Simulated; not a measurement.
# Angle-resolved view of bilayer T-GeI2, part 2 of 4

How far below the vacuum do the levels of bilayer T-GeI2 lie, and where along the normal do they sit? Spin–orbit coupling is left out of the bands unless a step names it.

DFT, PBEsol, plane-wave PAW, default files, scalar-relativistic.

So far, gap on the k-mesh (eV): step 2 (relaxing the atoms) 1.95.

### 3. Bands by layer (continued)

Peaks of A(k,E) at the labelled points: for each region the eleven nearest the zero at most, each over 6 % of that point's highest, and the highest may be left out; weight and spread sum the levels within three half widths or 0.3 eV, so near peaks share levels. Peaks of the spectral function, the first 40 of 95 rows:

| point | weight on | E (eV) | A (1/eV) | weight near the peak | rms spread of levels (eV) |
| --- | --- | --- | --- | --- | --- |
| K | total | -4.03 | 13.23 | 2 | 0 |
| K | total | -3.69 | 18.6 | 4 | 0.095 |
| K | total | -3.49 | 7.339 | 4 | 0.095 |
| K | total | -2.13 | 12.76 | 2 | 0 |
| K | total | -1.51 | 12.56 | 2 | 0 |
| K | total | -0.83 | 6.298 | 1 | 0 |
| K | total | -0.33 | 6.453 | 1 | 0 |
| K | total | 3.07 | 12.69 | 2 | 0 |
| K | total | 3.79 | 14.97 | 3 | 0.032 |
| K | total | 4.21 | 6.527 | 1 | 0 |
| K | top | -4.03 | 3.726 | 0.559 | 0 |
| K | top | -3.69 | 6.336 | 1.318 | 0.092 |
| K | top | -3.49 | 2.266 | 1.318 | 0.092 |
| K | top | -2.13 | 4.184 | 0.657 | 0 |
| K | top | -1.51 | 3.57 | 0.568 | 0 |
| K | top | -0.83 | 1.921 | 0.305 | 0 |
| K | top | -0.33 | 1.917 | 0.297 | 0 |
| K | top | 3.07 | 4.81 | 0.758 | 0 |
| K | top | 3.79 | 5.615 | 1.1 | 0.032 |
| K | top | 4.21 | 2.113 | 0.322 | 0 |
| K | middle | -4.03 | 5.772 | 0.88 | 0 |
| K | middle | -3.71 | 6.105 | 1.363 | 0.101 |
| K | middle | -3.49 | 2.803 | 1.363 | 0.101 |
| K | middle | -2.13 | 4.386 | 0.686 | 0 |
| K | middle | -1.51 | 5.411 | 0.864 | 0 |
| K | middle | -0.83 | 2.454 | 0.389 | 0 |
| K | middle | -0.33 | 2.617 | 0.406 | 0 |
| K | middle | 3.07 | 3.065 | 0.482 | 0 |
| K | middle | 3.79 | 3.729 | 0.797 | 0.034 |
| K | middle | 4.21 | 2.294 | 0.355 | 0 |
| Γ | total | -2.55 | 6.447 | 1 | 0 |
| Γ | total | -1.67 | 7.09 | 1 | 0 |
| Γ | total | -1.35 | 16.2 | 6 | 0.113 |
| Γ | total | -1.27 | 16.57 | 8 | 0.145 |
| Γ | total | -1.09 | 16.97 | 9 | 0.162 |
| Γ | total | -0.99 | 17.5 | 7 | 0.129 |
| Γ | total | -0.09 | 6.304 | 1 | 0 |
| Γ | total | 1.95 | 7.019 | 2 | 0.086 |
| Γ | total | 2.11 | 7.071 | 2 | 0.086 |
| Γ | total | 2.53 | 14.06 | 4 | 0.067 |

The DOS has structure finer than the step of the table below, so its rows give means over 1 eV, whole bins alone (the curve runs from -26.2 to 6.32 eV). Peaks (eV: height): total -24.3: 88.5, -12.1: 14.0; I 5p -3.2: 5.62, -1.9: 8.69, -1.5: 9.20, -0.6: 4.32; I 5s -12.1: 13.1; Ge 4s -7.8: 5.31, -7.4: 2.77, -0.6: 1.09; Ge 4p -12.3: 0.939, -3.2: 1.86, 3.0: 6.07.

DOS against E, zero at the valence-band maximum; means over each step; values in states/eV/cell:

| E (eV) | total | I 5p | I 5s | Ge 4s | Ge 4p | Ge 3d |
| --- | --- | --- | --- | --- | --- | --- |
| -25 | 0.282 | 5.1e-5 | 2.7e-5 | 0 | 0 | 0.282 |
| -24 | 19.7 | 0.00326 | 0.00167 | 5.6e-6 | 1.5e-4 | 19.7 |
| -23 | 0 | 0 | 0 | 0 | 0 | 0 |
| -22 | 0 | 0 | 0 | 0 | 0 | 0 |
| -21 | 0 | 0 | 0 | 0 | 0 | 0 |
| -20 | 0 | 0 | 0 | 0 | 0 | 0 |
| -19 | 0 | 0 | 0 | 0 | 0 | 0 |
| -18 | 0 | 0 | 0 | 0 | 0 | 0 |
| -17 | 0 | 0 | 0 | 0 | 0 | 0 |
| -16 | 0 | 0 | 0 | 0 | 0 | 0 |
| -15 | 0 | 0 | 0 | 0 | 0 | 0 |
| -14 | 0.00175 | 2.0e-5 | 0.00143 | 3.0e-4 | 6.6e-6 | 0 |
| -13 | 2.06 | 0.0450 | 1.68 | 0.210 | 0.129 | 0 |
| -12 | 5.94 | 0.0292 | 5.44 | 0.0729 | 0.389 | 0.00168 |
| -11 | 0 | 0 | 0 | 0 | 0 | 0 |
| -10 | 0 | 0 | 0 | 0 | 0 | 0 |
| -9 | 0 | 0 | 0 | 0 | 0 | 0 |
| -8 | 2.14 | 0.490 | 0.0932 | 1.55 | 2.4e-4 | 0 |
| -7 | 1.86 | 0.423 | 0.256 | 1.17 | 4.4e-4 | 0 |
| -6 | 1.2e-4 | 2.8e-5 | 2.4e-5 | 6.5e-5 | 0 | 0 |
| -5 | 0.168 | 0.109 | 0.00215 | 1.8e-4 | 0.0554 | 0 |
| -4 | 3.59 | 2.42 | 0.0561 | 0.0131 | 1.08 | 2.3e-4 |
| -3 | 5.44 | 3.94 | 0.0795 | 0.0490 | 1.34 | 3.6e-4 |
| -2 | 7.08 | 6.17 | 0.0481 | 0.0782 | 0.733 | 0.00149 |
| -1 | 5.68 | 5.08 | 0.0128 | 0.396 | 0.124 | 0.00122 |
| 0 | 2.04 | 1.57 | 0.00337 | 0.415 | 0.0307 | 0 |
| 1 | 0 | 0 | 0 | 0 | 0 | 0 |
| 2 | 0.672 | 0.106 | 0.0427 | 8.3e-4 | 0.489 | 0 |
| 3 | 7.66 | 2.07 | 0.185 | 0.00642 | 4.84 | 0 |
| 4 | 3.77 | 1.22 | 0.0730 | 0.00229 | 2.08 | 0 |
| 5 | 2.45 | 0.0412 | 0.00125 | 0.00177 | 0.0306 | 0 |

Simulated valence spectra by photon energy, shown to 13 eV, since a deeper line would dwarf them at some energies; the 100 % can be that line's tail at the edge; this run's widths, added to any smearing of the DOS itself: Gaussian 0.2 eV, Lorentzian 0.1 eV. Table of intensity by binding energy, zero at the valence-band maximum; values in % of the maximum within 13 eV:

```
binding energy (eV)  21.2 eV  100 eV  1486.7 eV  2150 eV  8047.8 eV
               -1.0    0.716   0.269      0.490    0.466      0.289
               -0.5     1.58   0.571       1.10     1.05      0.659
                0.0     20.3    7.53       15.0     14.5       9.29
                0.5     42.5    15.3       30.6     29.4       18.7
                1.0     64.1    18.8       39.1     37.4       22.8
                1.5     92.8    25.1       56.1     53.7       32.4
                2.0     94.4    27.6       53.2     50.2       29.4
                2.5     55.7    15.8       33.8     31.8       18.4
                3.0     54.5    15.6       34.7     32.8       19.1
                3.5     44.0    12.1       28.7     27.1       15.8
                4.0     34.5    9.88       22.0     20.5       11.7
                4.5     14.2    3.96       9.43     8.85       5.08
                5.0     1.36   0.499      0.969    0.910      0.548
                5.5    0.649   0.339      0.548    0.517      0.334
                6.0    0.481   0.373      0.539    0.513      0.360
                6.5    0.650   0.851       1.18     1.14      0.881
                7.0     5.54    9.87       13.8     13.5       10.9
                7.5     9.84    17.9       25.8     25.2       19.8
                8.0     4.88    8.16       12.1     11.8       9.04
                8.5    0.364   0.627      0.817    0.789      0.610
                9.0    0.188   0.379      0.428    0.409      0.324
                9.5    0.131   0.347      0.353    0.337      0.279
               10.0    0.101   0.393      0.378    0.362      0.316
               10.5   0.0830   0.535      0.506    0.490      0.450
               11.0   0.0701   0.936      0.897    0.881      0.845
               11.5        -    3.01       2.94     2.92       2.89
               12.0        -    78.7       76.8     76.8       76.7
               12.5        -    41.1       44.3     44.3       44.1
```

Maxima picked by a test of local sharpness, so broad peaks and shoulders can be missing; peaks within 0.45 eV of a curve's cut are left out. Valence peaks, by row:

```csv
photon energy (eV),binding energy (eV),height (% of the maximum within 13 eV),main shell,its share (%)
21.2,7.759,13.82,I 5p,99.7
21.2,4.059,35.62,I 5p,86.88
21.2,3.159,63.24,I 5p,90.36
21.2,1.909,100,I 5p,96.89
21.2,1.509,93.48,I 5p,98.81
21.2,0.5588,44.32,I 5p,99.12
100,24.26,2910,Ge 3d,100
100,12.11,100,I 5s,98.17
100,7.759,23.47,Ge 4s,75.82
100,7.409,18.08,Ge 4s,65.95
100,4.059,10.12,I 5p,78.01
100,3.209,18.07,I 5p,81.67
100,1.909,28.8,I 5p,92.97
100,1.509,25.25,I 5p,94.15
100,0.5588,15.9,I 5p,71.94
1487,24.26,759.6,Ge 3d,99.98
1487,12.16,100,I 5s,96.42
1487,7.759,34.75,Ge 4s,71.14
1487,4.059,22.83,I 5p,80.13
1487,3.159,40.06,I 5p,83.94
1487,1.859,57.08,I 5p,93.53
1487,1.509,56.51,I 5p,95.92
1487,0.5588,31.78,I 5p,80.28
2150,24.26,399.6,Ge 3d,99.97
2150,12.16,100,I 5s,96.94
2150,7.759,33.94,Ge 4s,71.42
2150,4.059,21.37,I 5p,82.36
2150,3.159,37.75,I 5p,85.63
2150,1.859,54,I 5p,94.12
2150,1.509,54.17,I 5p,96.15
2150,0.5588,30.56,I 5p,80.08
8048,24.26,28.23,Ge 3d,99.69
8048,12.16,100,I 5s,98.56
8048,7.759,26.13,Ge 4s,74.52
8048,7.409,19.94,Ge 4s,65.4
8048,4.059,12.2,I 5p,86.97
8048,3.159,21.97,I 5p,88.62
8048,1.859,31.72,I 5p,94.84
8048,1.509,32.69,I 5p,95.89
8048,0.5588,19.47,I 5p,75.44
```

From the valence-band maximum. Table of planar mean, electrostatic potential by z:

z (Å), planar mean, electrostatic potential (eV) and a bar from the least value:
```
        0       5.56 ##############################
        1       5.56 ##############################
        2       5.56 ##############################
        3       5.56 ##############################
        4       5.55 ##############################
        5       5.53 ##############################
        6       5.01 ############################
        7      -0.75 ###########
        8      -1.91 #######
        9      -3.54 ##
       10      -1.72 ########
       11      -0.87 ##########
       12       2.27 ####################
       13       3.60 ########################
       14      -0.82 ##########
       15      -1.62 ########
       16      -4.16 
       17      -1.94 #######
       18      -0.97 ##########
       19       4.60 ###########################
       20       5.51 ##############################
       21       5.55 ##############################
       22       5.56 ##############################
       23       5.56 ##############################
       24       5.56 ##############################
       25       5.56 ##############################
```

The intensity has structure finer than the step of the table below, so its rows give means over 1 eV, whole bins alone (the curve runs from -26.2 to 1.42 eV). Peaks (eV: height): Ge K-beta valence -12.3: 22.9, -3.2: 100.0; Ge K-beta valence, E along x -12.4: 22.2, -3.2: 100; Ge K-beta valence, E along y -12.4: 22.2, -3.2: 100; Ge K-beta valence, E along z -12.2: 24.4, -3.2: 99.4; Ge L3-N1 -7.6: 99.8, -0.5: 29.1.

Shapes are the site's partial DOS without matrix elements, which overweights lines from ligand s bands. The intensity by emission energy less the core level's binding energy, zero at the valence-band maximum; means over each step; values in % of the unpolarised maximum:

```
emission energy less the core level's binding energy (eV)  Ge K-beta valence  Ge K-beta valence, E along x  Ge K-beta valence, E along y  Ge K-beta valence, E along z  Ge L3-N1
                                                      -25              0.436                         0.436                         0.436                         0.437     0.105
                                                      -24              0.491                         0.491                         0.491                         0.491     0.119
                                                      -23              0.553                         0.552                         0.552                         0.554     0.135
                                                      -22              0.632                         0.630                         0.630                         0.635     0.156
                                                      -21              0.734                         0.732                         0.732                         0.737     0.182
                                                      -20              0.868                         0.866                         0.866                         0.871     0.216
                                                      -19               1.05                          1.05                          1.05                          1.05     0.261
                                                      -18               1.31                          1.31                          1.31                          1.31     0.325
                                                      -17               1.72                          1.73                          1.73                          1.72     0.423
                                                      -16               2.44                          2.46                          2.46                          2.40     0.591
                                                      -15               3.90                          3.97                          3.97                          3.77     0.965
                                                      -14               7.68                          7.93                          7.93                          7.19      2.55
                                                      -13               17.0                          17.2                          17.2                          16.5      8.86
                                                      -12               20.5                          19.6                          19.6                          22.3      6.12
                                                      -11               11.0                          10.4                          10.4                          12.1      3.01
                                                      -10               6.66                          6.44                          6.44                          7.09      4.42
                                                       -9               6.07                          5.94                          5.94                          6.33      12.7
                                                       -8               7.31                          7.19                          7.19                          7.57      67.9
                                                       -7               10.7                          10.5                          10.5                          11.2      61.4
                                                       -6               19.3                          18.8                          18.8                          20.4      12.4
                                                       -5               43.1                          41.7                          41.7                          45.9      4.52
                                                       -4               82.8                          81.6                          81.6                          85.2      3.62
                                                       -3               97.2                          97.6                          97.6                          96.3      4.91
                                                       -2               72.4                          73.7                          73.7                          69.7      7.86
                                                       -1               38.4                          40.3                          40.3                          34.7      20.1
                                                        0               18.9                          20.0                          20.0                          16.7      20.0
```

Recipe: projected DOS times atomic cross section and asymmetry factor (unpolarised light, 90° from the beam), occupied states only, Fermi edge at 300 K, a Lorentzian width of 0.1 eV growing by 0 eV per eV of binding energy, and a resolution of 0.2 eV. Each atom is damped by exp[−depth/(λ cos θ)], θ = 75° from the normal, λ from the universal curve. Curves are cut 10 eV under the photon energy, above any shell that the free atom's threshold puts out of reach, or at the lower edge of the window: 11.1 eV at 21.2 eV, 26.2 eV at 100 eV, 26.2 eV at 1486.7 eV, 26.2 eV at 2150 eV and 26.2 eV at 8047.8 eV. Matrix elements of the solid and inelastic losses aren't modelled, nor non-dipole terms, which matter above 3 keV.

Share of each shell in the spectrum's area (%), by photon energy:

```
shell  21.2 eV  100 eV  1486.7 eV  2150 eV  8047.8 eV
 I 5s      0.0     5.4       12.9     17.9       38.6
 I 5p     95.1     4.9       25.7     33.8       42.8
Ge 4s      0.0     1.5        4.9      6.6       11.3
Ge 4p      4.9     0.4        2.2      2.4        1.5
Ge 3d      0.0    87.8       54.3     39.3        5.8
```

Regions along c: top from 15.0 to 21.6 Å, middle from 10.2 to 15.0 Å.

States with weight above 0.08 nearest the zero at K of the zone, within the window kept, -7.0 to 5.0 eV (levels that the program groups as degenerate share a row):

| E (eV) | weight, total | weight, top | weight, middle |
| --- | --- | --- | --- |
| -3.71 | 1.00 | 0.27 | 0.47 |
| -3.69 | 2.00 | 0.75 | 0.50 |
| -3.48 | 1.00 | 0.30 | 0.39 |
| -2.12 | 2.00 | 0.66 | 0.69 |
| -1.50 | 2.00 | 0.57 | 0.86 |
| -0.82 | 1.00 | 0.30 | 0.39 |
| -0.33 | 1.00 | 0.30 | 0.41 |
| 3.07 | 2.00 | 0.76 | 0.48 |
| 3.72 | 1.00 | 0.34 | 0.33 |
| 3.79 | 2.00 | 0.76 | 0.47 |

States with weight above 0.08 nearest the zero at Γ of the zone, within the window kept, -7.0 to 5.0 eV (levels that the program groups as degenerate share a row):

| E (eV) | weight, total | weight, top | weight, middle |
| --- | --- | --- | --- |
| -1.67 | 1.00 | 0.38 | 0.23 |
| -1.36 | 2.00 | 0.38 | 1.25 |
| -1.26 | 2.00 | 0.68 | 0.64 |
| -1.08 | 2.00 | 0.78 | 0.43 |
| -0.99 | 2.00 | 0.50 | 1.00 |
| -0.89 | 1.00 | 0.39 | 0.21 |
| -0.10 | 1.00 | 0.30 | 0.41 |
| 1.95 | 1.00 | 0.35 | 0.30 |
| 2.12 | 1.00 | 0.33 | 0.34 |
| 2.52 | 2.00 | 0.80 | 0.40 |

States with weight above 0.08 nearest the zero at M of the zone, within the window kept, -7.0 to 5.0 eV (levels that the program groups as degenerate share a row):

```
E (eV)  weight, total  weight, top  weight, middle
 -2.73           1.00         0.37            0.26
 -2.71           1.00         0.29            0.43
 -2.57           1.00         0.35            0.30
 -2.14           1.00         0.31            0.38
 -1.65           1.00         0.34            0.32
 -1.46           1.00         0.30            0.40
 -1.37           1.00         0.32            0.37
 -1.20           1.00         0.26            0.49
 -0.86           1.00         0.31            0.37
  2.54           1.00         0.35            0.31
```

The largest force component on a free atom is 0.060 eV/Å, a little over the usual target of 0.03 eV/Å.

Measured cost: 16 s on 4 threads of Arm Neoverse V1, shared host (SCF, states at listed k-points and DOS, PBEsol, GeI2, 6 atoms, k-mesh 6×6×1, cutoff 420 eV).

(Continued in part 3 of 4.)

[Logs are printed without paths, hosts, clocks, repeated set-up lines and the standing remarks that a program may print on its own settings, such as how far it seeks lower states.]

[Hosts, paths, dates, database ids (printed as entryN), source tags and the programs' standing remarks are cut or masked in the printed files.]

[Maps of the electrostatic potential energy from the program leave out the sawtooth potential of an applied field or a dipole correction, so their vacuum need not be flat; work functions include it.]
